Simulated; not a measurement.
**AlN: second-harmonic generation and kin**

How strongly does AlN double the frequency of light? The cell comes from an older database entry, whose edges can differ from later determinations, mostly by under a per cent.

Method: DFT, PBE, plane-wave PAW, default files, scalar-relativistic, independent-particle optical response without local fields.

The database entry behind the starting cell differs from later determinations by our own check (inner coordinate u about 0.002 short), so it need not match the best structure at ambient conditions.

## 1. Set-up

It takes space group P6_3mc (No. 186, hexagonal). Conventional cell: a = 3.113 Å, b = 3.113 Å, c = 4.981 Å, α = 90.00°, β = 90.00°, γ = 120.00°. Al has 4 N at 1.89 Å nearest. Nearest to N lie 4 Al at 1.89 Å. Farther neighbours and most contacts between anions are not listed.

Structure file:

```cif
data_structure
_symmetry_space_group_name_H-M 'P6_3mc'
_symmetry_Int_Tables_number 186
_cell_length_a 3.1130
_cell_length_b 3.1130
_cell_length_c 4.9810
_cell_angle_alpha 90.000
_cell_angle_beta 90.000
_cell_angle_gamma 120.000
_cell_volume 41.80
loop_
_atom_site_label
_atom_site_type_symbol
_atom_site_symmetry_multiplicity
_atom_site_Wyckoff_symbol
_atom_site_fract_x
_atom_site_fract_y
_atom_site_fract_z
_atom_site_occupancy
Al1 Al 2 b 0.66667 0.33333 0.50000 1
N1 N 2 b 0.66667 0.33333 0.88000 1
```

## 2. Ground state and bands

The self-consistent density comes first; it also tells whether there is a gap, which decides the occupations and the need for a Drude term.

This step: DFT, PBE, plane-wave PAW, default files, scalar-relativistic, ground state.

Contents of input.yaml:

```yaml
crystal:
  lattice:
    - [3.113, 0.0, 0.0]
    - [-1.5565, 2.695937082, 0.0]
    - [0.0, 0.0, 4.981]
  atoms:
    - { symbol: Al, position: [0.6666666667, 0.3333333333, 0.5] }
    - { symbol: Al, position: [0.3333333333, 0.6666666667, 0.0] }
    - { symbol: "N", position: [0.6666666667, 0.3333333333, 0.88] }
    - { symbol: "N", position: [0.3333333333, 0.6666666667, 0.38] }
kpoints:
  mp_grid: { grid: [8, 8, 5] }
  band_path:
    path:
      - [[0.0, 0.0, 0.0], [0.5, 0.0, 0.0], [0.33333333, 0.33333333, 0.0], [0.0, 0.0, 0.0], [0.0, 0.0, 0.5], [0.5, 0.0, 0.5], [0.33333333, 0.33333333, 0.5], [0.0, 0.0, 0.5]]
      - [[0.5, 0.0, 0.5], [0.5, 0.0, 0.0]]
      - [[0.33333333, 0.33333333, 0.0], [0.33333333, 0.33333333, 0.5]]
    npoints: 7
scf:
  occupations: { method: fermi_dirac, width: 0.05 }
  n_extra_bands: 8
hamiltonian:
  xc: pbe
  pseudopotentials: { kind: paw }
output:
  forces: true
  stress: true
  populations: true
  write_bands: true
  write_density: true
  write_potential: true
  elf: true
  volumetric_format: npy
```

Run with:

```console
dft run input.yaml --threads 4 --pin off --max-ram 8192MiB --backend cpu --events-out ev --progress --plain --runs-dir out
```

Numbers of over 12 decimals in the logs are rounded to 6 here.

Output:

```text
[...]
Crystal: 4 atoms, lattice volume = 41.803 Å³
Basis set: ecut = 420 eV, 809 PW (Γ), exchange–correlation on 48×48×72 points (8 copies of the dense FFT grid, shifted against one another)
Bands: 16, of which v1, the nominal top of the filled ones, is band 8 counted from 1 (7 counted from 0)
[...]
Space group: P63mc (ITA 186), of the structure as read, at distance tolerance 3.5e-5 Å
k-points: 30 of 320 (time reversal used)
[...]
preconditioner: auto → none  [insulator: Δε(μ)=4.209 eV  Ē_g=15.377 eV  σ=0.050 eV  W_gap=1.00  n_scr=2 (ndim 8)  ℏωp=23.0 eV  f_vac=0.000  D(μ)=0.00/eV (n_scr^D=0)  ε∞_Penn≈3.2]
[...]
SCF 1 converged in 6 iterations: F = -1848.497550 eV  dr2 = 8.98e-12
[...]
SCF converged after 6 iterations
Free energy (F): -1848.497550 eV
[...]
Fermi energy:    9.245801 eV
[...]
```

The job ended after 1.2 s (4 threads of Arm Neoverse V1, shared host; peak memory 0.31 GiB).

Numbers from this step:

| Quantity | Value |
| --- | --- |
| free energy | -1848.4975 eV |
| Fermi energy | 9.246 eV |
| gap by band count | 4.213 eV |
| electrons | 16 |
| symmetry operations | 12 |
| pressure | 3.722 GPa |
| gap on the k-mesh | 4.213 eV |
| volume | 41.80 Å³ |
| gap on the path | 4.213 eV |
| least direct gap on the path | 4.213 eV |

There is a gap, 4.21 eV on the path. The cell is left with a pressure of 3.7 GPa and forces up to 0.13 eV/Å, as it stands unrelaxed at this level.

## 3. Spectrum

The spectrum is a sum over vertical transitions between filled and empty bands at the fixed density, so many empty bands are needed.

This step: DFT, PBE, plane-wave PAW, default files, scalar-relativistic, independent-particle optical response without local fields.

input.yaml, the sections that differ from step 2:

```yaml
kpoints:
  mp_grid: { grid: [8, 8, 5] }
scf:
  occupations: { method: fixed }
output:
  optics:
    e_range: [0, 20]
    de: 0.05
    sigma: 0.1
    nscf_kmesh: { grid: [12, 12, 6] }
    bands: { spectra_wanted_up_to: 20 }
# crystal, hamiltonian: as in step 2
```

Output:

```text
[...]
Crystal: 4 atoms, lattice volume = 41.803 Å³
Basis set: ecut = 420 eV, 809 PW (Γ)
Bands: 12, of which v1, the nominal top of the filled ones, is band 8 counted from 1 (7 counted from 0)
Symmetry: 12 space group operations
[...]
k-points: 30 of 320 (time reversal used)
[...]
SCF iter   1: F=—  HF=-1848.497351 eV  |F-HF|=—  |Δ(HF+E_count)|=         —  Δρ=8.31e-4  dr2=1.41e-4  ethr=1.77e-3  ⟨swp⟩=5.0  Hψ=1993  notcnv=0  defer=53
[...]
SCF iter   7: F=-1848.497750 eV  HF=-1848.497750 eV  |F-HF|=9.09e-13  |Δ(HF+E_count)|=  2.71e-11  Δρ=5.46e-8  dr2=7.34e-13  ethr=1.00e-12  ⟨swp⟩=3.4  Hψ=1330  notcnv=0
SCF 1 converged in 7 iterations: F = -1848.497750 eV  dr2 = 7.34e-13
[...]
NSCF: frozen V_eff on 76 k-points
output.optics: what the bands over the 31 summed would add to eps1, eps2 and the energy-loss function is held between a lower and an upper bound (8 Lanczos steps). eps1, eps2 and their loss function (loss_summed_bands) are given on every row as the summed bands alone make them. Along an axis, on a row where the two bounds hold the loss function to about 1 % of the greater of itself and 0.5 % of |1/eps|, its cell (loss_completed) is given, with the completed eps1 and eps2 that it is formed of (a cell that is left empty reads nan in the table and null in the record). The two bounds hold it so along every axis on all 401 rows up to 20.000 eV. [rest of the remark cut]
SCF converged after 7 iterations
Free energy (F): -1848.497750 eV
[...]
Internal energy: -1848.497750 eV  (E = F + TS)
E sigma→0 (E₀):  -1848.497750 eV
Fermi energy:    7.119498 eV
[...]
--- Band table (eV; the first three rows and the last of 30) ---
  k-point 0: bands = [... 4 lower, 6.2906, 6.9399, 6.9399, 7.1195, 11.3324, 13.7884, 17.7301, 18.2932]
  k-point 1: bands = [... 4 lower, 6.3493, 6.3493, 6.8744, 6.8744, 12.0017, 13.8769, 17.4953, 18.2558]
  k-point 2: bands = [... 4 lower, 6.5062, 6.5062, 6.7067, 6.7067, 13.1399, 13.8473, 17.2791, 17.9078]
  k-point 29: bands = [... 4 lower, 3.3945, 3.9905, 6.0589, 6.3090, 13.6156, 14.4321, 15.5065, 15.7888]
```

Elapsed: 14 s, on 4 threads; peak memory 0.68 GiB; 53 s of CPU time.

Read-outs, printed or worked out from the files:

- electronic dielectric constant ε∞, mean over x, y and z (by symmetry where fewer were run): 4.651
- absorption onset, first axis (α over 10⁴ cm⁻¹, or the direct gap if that lies higher): 4.380 eV
- main peak of Im epsilon, first axis: 7.959 eV
- least direct gap on the mesh: 4.213 eV
- bands summed: 31
- spectra valid up to: 30.30 eV
- program's estimate of the k-sum error in Im epsilon: 0.12 %
- electrons in the f-sum: 12.42

The Im ε has structure finer than the step of the table below, so its rows give means over 1 eV, whole bins alone (the curve runs from 0 to 20 eV). Peaks (eV: height): E ∥ x or y 8.0: 10.0, 10.8: 7.49, 11.8: 6.00; E ∥ z 6.7: 10.2, 7.5: 10.1, 9.9: 7.65, 10.6: 6.32, 11.8: 7.90.

Table of Im ε by photon energy; means over each step:

```
photon energy (eV)  E ∥ x or y  E ∥ z
                 3           0      0
                 4      0.0333  0.113
                 5       0.776  0.884
                 6        2.27   3.82
                 7        6.69   9.44
                 8        8.57   5.68
                 9        5.43   4.34
                10        4.38   6.13
                11        5.48   4.54
                12        5.56   6.02
                13        4.58   4.11
                14        2.94   2.48
                15        1.79   1.95
                16        1.20   1.20
                17       0.890  0.886
                18       0.476  0.460
                19       0.411  0.422
```

## 4. Second-order susceptibility

Perturbation theory gives the static χ(2) as a third derivative of the energy, with local fields and without empty bands; it vanishes with a centre of inversion.

This step: DFT, PBE, plane-wave PAW, default files, scalar-relativistic, static second-order response by perturbation theory.

input.yaml: that of step 3 with these lines changed.

```diff
@@ -17,8 +17,3 @@
   pseudopotentials: { kind: paw }
-output:
-  optics:
-    e_range: [0, 20]
-    de: 0.05
-    sigma: 0.1
-    nscf_kmesh: { grid: [12, 12, 6] }
-    bands: { spectra_wanted_up_to: 20 }
+dielectric:
+  raman: true
```

Output:

```text
[...]
Crystal: 4 atoms, lattice volume = 41.803 Å³
Basis set: ecut = 420 eV, 809 PW (Γ), exchange–correlation on 48×48×72 points (8 copies of the dense FFT grid, shifted against one another)
Bands: 12, of which v1, the nominal top of the filled ones, is band 8 counted from 1 (7 counted from 0)
[...]
k-points: 93 of 320 (irreducible under 2 space group operations, time reversal used)
[...]
SCF 1 converged in 6 iterations: F = -1848.497550 eV  dr2 = 2.21e-11
[...]
DFPT response loops at Γ: preconditioner auto → none (the input reference at scf.mixing.eps_inf says where Resta's filter doesn't serve); β = 0.50; Broyden in place of MSR1
[...]
Bands: 9, of which v1, the nominal top of the filled ones, is band 8 counted from 1 (7 counted from 0)
k-points: 224 of 1568 (irreducible under 4 space group operations, time reversal used)
[...]
SCF 1 converged in 5 iterations: F = -1848.499690 eV  dr2 = 7.24e-12
[...]
SCF converged after 6 iterations
Free energy (F): -1848.497550 eV
[...]
Fermi energy:    7.119595 eV
[...]
ε∞ (high-frequency dielectric tensor):
[...]
solved inside a basis spanned on kpoints, on 14×14×8 k-points: ε∞ is read to err by 1.5e-2, Z* by 1.1e-2 e (field_mesh: kpoints solves on kpoints); Z* is corrected for what the basis lacks
[...]
```

The job ended after 2.4 min (4 threads; peak memory 1.6 GiB; 9.2 min of CPU time).

This step gave:

* largest chi(2) component at low energy: 8.084 pm/V

Static second-order susceptibility; symmetry ties some of these components together. Chi2, by row:

```
component  χ(2) (pm/V)  d (pm/V)
      xxz         -0.1     -0.05
      yyz         -0.1     -0.05
      zzz        -8.08     -4.04
```

## 5. Summary of results

| Property | Result |
| --- | --- |
| gap on the path | 4.21 eV |
| least direct gap on the path | 4.21 eV |
| electronic dielectric constant ε∞, mean over x, y and z (by symmetry where fewer were run) (independent particles) | 4.65 |
| absorption onset, first axis (α over 10⁴ cm⁻¹, or the direct gap if that lies higher) | 4.38 eV |
| main peak of Im epsilon, first axis | 7.96 eV |
| largest chi(2) component at low energy (second-order susceptibility) | 8.08 pm/V |

The largest component at low energy is 8.08 pm/V. In the base spectrum excitons and phonon-assisted transitions are missing, and so are local fields; PBE gaps are as a rule too small, which pulls the onset down and ε∞ up. In the base run ε includes the program's bounded estimate of what the bands above those summed add.

[Logs are printed without paths, hosts, clocks, repeated set-up lines and the standing remarks that a program may print on its own settings, such as how far it seeks lower states.]

[Hosts, paths, dates, database ids (printed as entryN), source tags and the programs' standing remarks are cut or masked in the printed files.]
